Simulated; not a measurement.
# Self-trapping of an added electron in SiS2 (Ibam)

Question: is an added electron in SiS2 (Ibam) a free carrier or a small polaron? The trial puts it on one Si atom. The model is a cell of 216 host atoms; several levels of theory are compared, with their cost.

Program: an electronic-structure code. Level of theory: plane-wave PAW DFT, HSE06; relaxation of all atoms of a supercell at fixed charge in a uniform background. Results are calculated unless marked as measured.

In doubt: the hybrid run may have settled on a false gap or state (step 2), so the values of those runs are not to be relied on; a hybrid run on one k-point (step 2), which bears on gaps, levels and energies.

### Step 1. The structure

The cell holds 216 atoms: 72 Si and 144 S. Cell: a = 20.956 Å, b = 27.941 Å, c = 20.956 Å, α = 125.7°, β = 74.8°, γ = 132.8°. It derives from SiS2 (space group Ibam). Nearest the centre at fractional (0.417, 0.562, 0.667): Si122 at 0.00 Å, S124 at 2.30 Å, S119 at 2.30 Å, S27 at 2.30 Å, S126 at 2.30 Å, Si121 at 2.80 Å, Si31 at 2.80 Å, S29 at 4.50 Å. The cell carries charge −1.

The host's dielectric constants go in as inputs: (2.53, 2.60, 4.04) for the electrons alone, (2.64, 2.72, 6.35) with the ions, computed on the host (DFPT, PBEsol).

The cell's shortest repeat is 20.3 Å.

The centre named in tables marks the trial (one Si atom), and distances without another origin count from it. The distances above are those of the displaced start.

### Step 2. Relaxation with the electron, HSE06

A share of exact exchange removes much of the self-interaction that would spread the carrier over the cell. The share of exact exchange was chosen, not fitted; 1/ε∞ of the host is 0.33. A carrier doesn't trap itself from the perfect lattice, where equivalent sites compete, so the atoms around the trial site start displaced and the spin starts there. The total moment is locked to that of one carrier.

File qm1_M1_trap.hrelax/input.yaml:

```yaml
crystal:
  lattice:
    - [-9.56696891, 16.65035822, 8.38912878]
    - [12.75595855, -22.20047763, 11.18550504]
    - [9.56696891, 16.65035822, -8.38912878]
  atoms:
    - { symbol: Si, position: [0.25, 0.1875, 0.0] }
    - { symbol: Si, position: [0.083333, 0.0625, 0.0] }
[... 4 atom lines left out ...]
    - { symbol: Si, position: [0.25, 0.1875, 0.333333] }
[... 4 atom lines left out ...]
    - { symbol: S, position: [0.132061, 0.170301, 0.359129] }
[... 10 atom lines left out ...]
    - { symbol: S, position: [0.201272, 0.329699, 0.307538] }
[... 1 atom line left out ...]
    - { symbol: Si, position: [0.25, 0.4375, 0.333333] }
[... 1 atom line left out ...]
    - { symbol: S, position: [0.290484, 0.447144, 0.565024] }
    - { symbol: S, position: [0.034606, 0.295301, 0.42834] }
    - { symbol: S, position: [0.201272, 0.329699, 0.640871] }
[... 1 atom line left out ...]
    - { symbol: Si, position: [0.25, 0.4375, 0.666667] }
    - { symbol: Si, position: [0.083333, 0.3125, 0.666667] }
    - { symbol: S, position: [0.298728, 0.454699, 0.904993] }
[... 2 atom lines left out ...]
    - { symbol: S, position: [0.132061, 0.420301, 0.692462] }
    - { symbol: Si, position: [0.25, 0.6875, 0.0] }
[... 9 atom lines left out ...]
    - { symbol: S, position: [0.201272, 0.579699, 0.640871] }
[... 1 atom line left out ...]
    - { symbol: Si, position: [0.25, 0.6875, 0.666667] }
[... 1 atom line left out ...]
    - { symbol: S, position: [0.298728, 0.704699, 0.904993] }
[... 1 atom line left out ...]
    - { symbol: S, position: [0.201272, 0.579699, 0.974205] }
[... 43 atom lines left out ...]
    - { symbol: Si, position: [0.583333, 0.4375, 0.333333] }
    - { symbol: Si, position: [0.416667, 0.3125, 0.333333] }
    - { symbol: S, position: [0.632061, 0.454699, 0.57166] }
    - { symbol: S, position: [0.367939, 0.295301, 0.42834] }
[... 1 atom line left out ...]
    - { symbol: S, position: [0.465394, 0.420301, 0.359129] }
    - { symbol: Si, position: [0.583333, 0.4375, 0.666667] }
[... 4 atom lines left out ...]
    - { symbol: S, position: [0.465394, 0.420301, 0.692462] }
    - { symbol: Si, position: [0.583333, 0.6875, 0.0] }
[... 4 atom lines left out ...]
    - { symbol: S, position: [0.465394, 0.670301, 0.025795] }
[... 2 atom lines left out ...]
    - { symbol: S, position: [0.632061, 0.704699, 0.57166] }
    - { symbol: S, position: [0.367939, 0.545301, 0.42834] }
    - { symbol: S, position: [0.542849, 0.580905, 0.63904] }
[... 1 atom line left out ...]
    - { symbol: Si, position: [0.583333, 0.6875, 0.666667] }
    - { symbol: Si, position: [0.416667, 0.5625, 0.666667], spin: 1.0 }
    - { symbol: S, position: [0.632061, 0.704699, 0.904993] }
    - { symbol: S, position: [0.3645, 0.544095, 0.768309] }
[... 1 atom line left out ...]
    - { symbol: S, position: [0.468833, 0.677856, 0.694293] }
    - { symbol: Si, position: [0.583333, 0.9375, 0.0] }
    - { symbol: Si, position: [0.416667, 0.8125, 0.0] }
[... 8 atom lines left out ...]
    - { symbol: S, position: [0.534606, 0.829699, 0.640871] }
[... 2 atom lines left out ...]
    - { symbol: Si, position: [0.416667, 0.8125, 0.666667] }
    - { symbol: S, position: [0.632061, 0.954699, 0.904993] }
    - { symbol: S, position: [0.367939, 0.795301, 0.761673] }
    - { symbol: S, position: [0.534606, 0.829699, 0.974205] }
[... 46 atom lines left out ...]
    - { symbol: S, position: [0.701272, 0.545301, 0.42834] }
[... 7 atom lines left out ...]
    - { symbol: S, position: [0.798728, 0.670301, 0.692462] }
[... 1 atom line left out ...]
    - { symbol: Si, position: [0.75, 0.8125, 0.0] }
[... 11 atom lines left out ...]
    - { symbol: Si, position: [0.75, 0.8125, 0.666667] }
[... 1 atom line left out ...]
    - { symbol: S, position: [0.701272, 0.795301, 0.761673] }
[... 1 atom line left out ...]
    - { symbol: S, position: [0.798728, 0.920301, 0.692462] }
  host:
    repeats: [3, 4, 3]
    atoms:
      - { symbol: Si, position: [0.75, 0.75, 0.0] }
      - { symbol: Si, position: [0.25, 0.25, 0.0] }
      - { symbol: S, position: [0.896183, 0.818797, 0.71498] }
      - { symbol: S, position: [0.103817, 0.181203, 0.28502] }
      - { symbol: S, position: [0.603817, 0.318797, 0.922614] }
      - { symbol: S, position: [0.396183, 0.681203, 0.077386] }
total_charge: -1
basis:
  ecutwfc: 420
  xc_grid: 2
hamiltonian:
  xc: hse06
kpoints:
  mp_grid: { grid: [1, 1, 1] }
magnetization:
  spin_polarized: true
  initial_magnetization: 1
  spin_locking: { lock_magnetization: hard }
scf:
  occupations: { method: fixed }
  max_iter: 80
output:
  forces: true
  charged_corrections:
    epsilon: [2.53, 2.6, 4.04]
    static_epsilon: [2.64, 2.72, 6.35]
    defect_position: [0.416667, 0.5625, 0.666667]
relax:
  f_tol: 0.03
  max_steps: 45
  random_displacement: { amplitude: 0.02, seed: 4207 }
checkpoint:
  write: "../qm1_M1_trap.hrelax.run"
  compress: false
  write_wavefunctions: true
  write_every: 100000
```

Run with:

```bash
> dft run input.yaml --threads 32 --pin off --max-ram 131891MiB --backend cuda --events-out ev --progress --plain --runs-dir out
```

Numbers of over 12 decimals in the logs are rounded to 6 here.

The log of the run:

```text
[... repeated set-up lines and file paths are left out, and long positions are rounded to six places ...]
Engine: dft, aarch64-unknown-linux-gnu
Pseudopotentials: kind: paw
Pseudopotential: Si, paw, valence charge 4, recommended cutoff 420 eV (normal), Si.paw
Pseudopotential: S, paw, valence charge 6, recommended cutoff 420 eV (normal), S.paw
Functional definition: HSE06
  parameter a = 0.25
  parameter omega = 0.11/bohr
  exchange = pbe_x - a*pbe_x_sr(omega) + a*exact_x_sr(omega)
  correlation = pbe_c
davidson cushion auto → on  (no smearing: the cushion is to keep the highest requested band from converging to the state above it; pin scf.eigensolver.cushion to override)
[...]
Crystal: 216 atoms, lattice volume = 7127.111 Å³
Basis set: ecut = 420 eV, 139233 PW (Γ), exchange–correlation on 288×384×288 points (8 copies of the dense FFT grid, shifted against one another)
Bands: 793, of which v1, the nominal top of the filled ones, is band 577 counted from 1 (576 counted from 0)
Symmetry: 1 space group operations
k-points: 1
Non-local potential: Si, projectors of the file, l = 0: 2, l = 1: 2, l = 2: 2
Non-local potential: S, projectors of the file, l = 0: 2, l = 1: 2, l = 2: 2
PAW form: soft (Blöchl's): semilocal exchange-correlation on the pseudo side does not see the compensation charge
PAW frozen core: Si, regenerated for the run's functional, and the local potential with it (the file was generated under x = pbe(κ = 0.804, μ = 0.219515), c = pbe(β = 0.066725))
PAW frozen core: S, regenerated for the run's functional, and the local potential with it (the file was generated under x = pbe(κ = 0.804, μ = 0.219515), c = pbe(β = 0.066725))
PAW one-centre angular grid: Si, 110 points (default); XC on 64 Gauss nodes
PAW one-centre angular grid: S, 110 points (default); XC on 64 Gauss nodes
Initial density: superposition of atomic densities (chi_scale 0.1, normalization cell, long waves kept (reshape's long-wave potential 0.03 eV rms))
Starting moments: Σ|m| = 1 μB on 1 of 216 sites
Initial wavefunctions: pseudopotential atomic-orbital guess
[...]
Functional: x = pbe(κ = 0.804, μ = 0.219515), c = pbe(β = 0.066725), warm-up for x = pbe(κ = 0.804, μ = 0.219515) + 0.25 (exact − pbe) at short range (hse, ω = 0.207870 Å⁻¹), c = pbe(β = 0.066725); [...]
iter 1 solved again at ethr=8.96e-3 eV; its pass at ethr=1.00e-1 eV (dr2=1.03e2 eV) is discarded
SCF iter   1: F=—  HF=-175849.578337 eV  |Δ(HF+E_count)|=         —  Δρ=1.77e-2 (↑1.77e-2 ↓1.77e-2)  dr2=1.06e2  dr2_m=4.13e-2  M=1.000 μB ∫|m|=1.040 μB  Hψ=9381
preconditioner: auto → none  [insulator: Δε(μ)=0.565 eV  Ē_g=7.814 eV  n_scr=984 (ndim 8)  ℏωp=12.9 eV  f_vac=0.124]
SCF iter   2: F=—  HF=-175823.449332 eV  |Δ(HF+E_count)|=    2.61e1  Δρ=1.09e-2 (↑1.09e-2 ↓1.09e-2)  dr2=3.12e1  dr2_m=6.19e-2  M=1.000 μB ∫|m|=1.246 μB  Hψ=3689
[...]
SCF iter  19: F=-175817.362862 eV  HF=-175817.362862 eV  |Δ(HF+E_count)|=   1.78e-8  Δρ=3.47e-7 (↑3.47e-7 ↓2.81e-7)  dr2=2.80e-8  dr2_m=5.09e-9  M=1.000 μB ∫|m|=1.112 μB  Hψ=3515
SCF 1 converged in 19 iterations: F = -175817.362862 eV  dr2 = 2.80e-8
  greatest PAW one-centre occupation: 0.868 electrons in one spin orbital (limit 2), on the S atom at site 32 (counted from 0), in its partial waves of l = 0
the semilocal start has a gap of 0.024 eV: under exact exchange another state, often on complex orbitals, can lie lower than the one that it leads to. A single point with scf.lower_state_search: full and scf.eigensolver.gamma_real: false can look for it
[...]
Starting moments: Σ|m| = 1 μB on 1 of 216 sites; this step starts from the density that it was given
[...]
Exchange kernel: α = 0.2500, screened, ω = 0.2079 Å⁻¹, Wigner–Seitz truncation, v(0) = 1045.4445 eV·Å³, q-mesh 1×1×1, nearest image of the exchange supercell L = 20.27 Å, pair-density grid 72×96×72, without the augmentation charges, whose exchange is taken in [...]
Frozen-core exchange: fock
[...]
hybrid outer 1: dexx = +4.223e-1 eV, tail = 3.65e-4 eV
[...]
relax step   1: F+E_penalty+E_count = -175934.36044025 eV  Δ(F+E_penalty+E_count) = +0.000e0 eV  max|allowed force component| = 1.143e0 eV/Å  Δτ_max = 0.0000 Å  (33 SCF iters, accepted)
[... the SCF cycles and remarks between the steps are left out from here to the last step ...]
relax step   4: F+E_penalty+E_count = -175936.07884157 eV  Δ(F+E_penalty+E_count) = -5.110e-2 eV  max|allowed force component| = 5.527e-2 eV/Å  Δτ_max = 0.0475 Å  (10 SCF iters, dr2 threshold 1.36e-5 eV, accepted)
[...]
SCF 14 converged in 2 iterations: F = -175936.082610 eV  dr2 = 1.11e-8
[...]
hybrid outer 1: dexx = +1.324e0 eV, tail = 2.05e-1 eV
[...]
hybrid outer 3: dexx = +1.041e-8 eV, tail = 3.57e-8 eV, Δε = 3.93e-5 eV (about 1.40e-5 eV left of the loop's levels), ΔF = 7.09e-4 eV/Å (tail 3.91e-4)
[...]
SCF 19 converged in 8 iterations: F = -175936.086048 eV  dr2 = 1.91e-7
[...]
SCF 20 converged in 2 iterations: F = -175936.086034 eV  dr2 = 5.35e-8
[...]
SCF iter   1: F=—  HF=-175936.086034 eV  |Δ(HF+E_count)|=         —  Δρ=3.98e-7 (↑3.98e-7 ↓3.76e-7)  dr2=8.87e-8  dr2_m=5.40e-10  M=1.000 μB ∫|m|=1.159 μB  Hψ=5747  reapply=2
SCF iter   2: F=-175936.086034 eV  HF=-175936.086034 eV  |Δ(HF+E_count)|=   1.48e-8  Δρ=2.65e-7 (↑2.65e-7 ↓2.56e-7)  dr2=1.65e-8  dr2_m=3.17e-10  M=1.000 μB ∫|m|=1.159 μB  Hψ=4739  reapply=1
SCF 21 converged in 2 iterations: F = -175936.086034 eV  dr2 = 1.65e-8
hybrid outer 2: dexx = +1.922e-9 eV, tail = 3.53e-8 eV, Δε = 3.38e-5 eV (about 7.67e-5 eV left of the loop's levels), ΔF = 1.33e-4 eV/Å (tail 3.20e-4)
the filled states extend beyond the cell (their overlap across the Brillouin zone is 0.000, against 0 in a metal and nearly 1 for localised states). With one k-point a hybrid's gap, moments and forces can then be wrong. [...]
[...]
relax step   8: F+E_penalty+E_count = -175936.08603354 eV  Δ(F+E_penalty+E_count) = -1.174e-7 eV  max|allowed force component| = 2.116e-2 eV/Å  Δτ_max = 0.0000 Å  (4 SCF iters, accepted)
hybrid SCF converged: 2 outer / 4 inner (+0 warm-up), last move |dexx| = 1.92e-9 eV, tail = 3.53e-8 eV
Magnetization: 1.0000 μB (577.0000 up, 576.0000 down)
Absolute magnetization: 1.1602 μB (∫|ρ↑−ρ↓|, with the PAW one-centre terms)
Spin contamination: 0.0001 ħ² per cell (⟨S²⟩ above its minimum at these occupations)
Per-site moments (μB) at R_I (Å): [(0.00271253, 0.880099), (0.00221095, 0.879616), (0.000151283, 0.879722), [... 6 left out ...]
Free energy (F): -175936.086034 eV
Harris-Foulkes:  -175936.086034 eV  (|F-HF|=4.37e-9)
Internal energy: -175936.086034 eV  (E = F + TS)
E sigma→0 (E₀):  -175936.086034 eV
Fermi energy:    4.102913 (↑ 4.102913, ↓ -0.249312) eV
--- Per-component energies (eV) ---
  E_band       = -6922.670271
  E_kinetic    = 18454.897141
  E_local      = -45327.400800  (includes V_loc(G=0)·N_el)
  E_nonlocal   = 5827.155784
  E_hartree    = 16158.437802
  E_xc         = -14491.349819
  E_vxc        = -12890.988937  (∫ρ·V_xc dr)
  E_exx        = -2057.151619  (= α·E_x^exact, valence–valence)
  E_paw        = -124905.982230  (= ΣΔE_a)
  E_vpaw       = -1188.906361  (= ΣTr[D̂ρ^β])
  E_aug_tail   = 0.000619  (compensation charges beyond the density's cutoff)
  E_ewald      = -29576.994357
  E_core_change = -17.698556  (= ΣΔE_core)
  E_smearing   = -0.000000  (= −TS)
  E_closure    = 0.000000  (closes the sum)
  E_deformation_potential = -7.219017  (in the stress; not in F)
  Σ components = -175936.086034   (vs F -175936.086034, Δ=0.00e0)
--- Forces (eV/Å), atoms counted from 1 ---
  atom   1  Si    -0.00065784    -0.00416151    -0.00150914
  atom   2  Si    -0.00265217    -0.00408872    -0.01334069
  [... 4 atoms left out ...]
  [... 210 more lines of this table ...]
  max |Σ_I F_I| component: 6.61e-6 eV/Å
--- Charged-cell corrections in eV (Makov–Payne, q = -1.000 e, ε = [2.640, 2.720, 6.350]) ---
  F (periodic)     = -175936.086034  (uncorrected; the corrections below are reported, never added to it)
  E_corr1          = +0.292969  (monopole, q²α_M/2ε̄L, of the cell on which ε is isotropic)
  F Makov-Payne    = -175935.793065  (F + E_corr1; no measured alignment; for a localised charge, not one spread in a band: unchecked)
  no potential alignment in this run, which stands beside a crystal: run the host's input off dft write-host-input, and read the two finished runs by dft place-levels (neither reads a slab, a wire or a sheet, whose cell leaves a vacuum)
--- Band table (eV) ---
  k-point 0 ↑: bands = ["-15.9566", "-15.9382", "-15.9377", "-15.9170", "-15.9164", "-15.9087", "-15.9083", "-15.9035", "-15.9027", [... rest cut ...]
  k-point 0 ↓: bands = ["-15.9522", "-15.9339", "-15.9333", "-15.9126", "-15.9120", "-15.9043", "-15.9039", "-15.8992", "-15.8983", [... rest cut ...]
  guard bands above this table: 73 of the run's 793 bands. The solve was not asked for them (output.publish_guard_bands: true or output.eigenvalues: true publishes all)
--- Relaxed structure (8 steps of the walk, 8 accepted, 0 SCFs on fresh bases) ---
  F+E_penalty+E_count = -175936.08603354 eV   max|allowed force component| = 2.116e-2 eV/Å
  atoms:
    - { symbol: Si, position: [0.250244, 0.186786, -0.000139] }
    - { symbol: Si, position: [0.083501, 0.061644, -0.000454] }
    [... 4 atoms left out ...]
  [... 210 more lines of this table ...]
```

Wall time 7.5 min (1 × NVIDIA GB200 with 32 threads of Arm Neoverse V2, shared host); peak memory 10 GiB.

The steps of the relaxation:

```csv
step,energy less that of the first step (eV),largest force component (eV/Å)
1,0.0000,1.1431
2,-1.3557,0.4787
3,-1.6673,0.2783
4,-1.7184,0.0553
5,-1.7222,0.0247
6,-1.7231,0.0764
7,-1.7256,0.0212
8,-1.7256,0.0212
```

The atoms that moved most (Å, from the sites as typed, ahead of the random displacement, the mean shift of all atoms taken out):

```csv
atom,dx,dy,dz,length
S27,0.101,0.091,0.108,0.174
S124,-0.090,-0.097,0.109,0.171
S119,0.097,-0.097,-0.086,0.161
S126,-0.089,0.096,-0.081,0.154
S132,-0.046,0.024,-0.004,0.052
S42,-0.041,0.028,-0.002,0.050
S5,0.041,-0.027,-0.006,0.050
S95,0.042,-0.019,-0.011,0.047
```

The moves above count from the input, in which the atoms at the trial site were already displaced.

The atoms nearest to the centre after the run:

```csv
atom,distance (Å)
Si122,0.011
S27,2.128
S124,2.129
S119,2.138
S126,2.146
Si31,2.786
Si121,2.807
S29,4.482
S36,4.486
S117,4.503
S214,4.504
```

The sizes of the moments in the atoms' spheres add to about 0.3 μB, shared by more than 30 atoms in effect: the carrier has spread out.

### Step 3. The states that it is compared with

Its energy has a meaning only beside the cell without the carrier and the carrier left in the undistorted cell, under the same functional.

Times on 1 × NVIDIA GB200 with 32 threads of Arm Neoverse V2, shared host:

```csv
charge,start,kind,largest moment on one atom (μB),time
0,ideal sites,relaxation,-,77 s
−1,the relaxed neutral cell,"single point, state in doubt",0.00,89 s
```

[end of part 1 of 2]

[Logs are printed without paths, hosts, clocks, repeated set-up lines and the standing remarks that a program may print on its own settings, such as how far it seeks lower states.]

[Hosts, paths, dates, database ids (printed as entryN), source tags and the programs' standing remarks are cut or masked in the printed files.]

[For some hosts the program warned that the k-mesh of the response run may be too coarse for force constants and the static dielectric constant; such warnings are not shown here.]
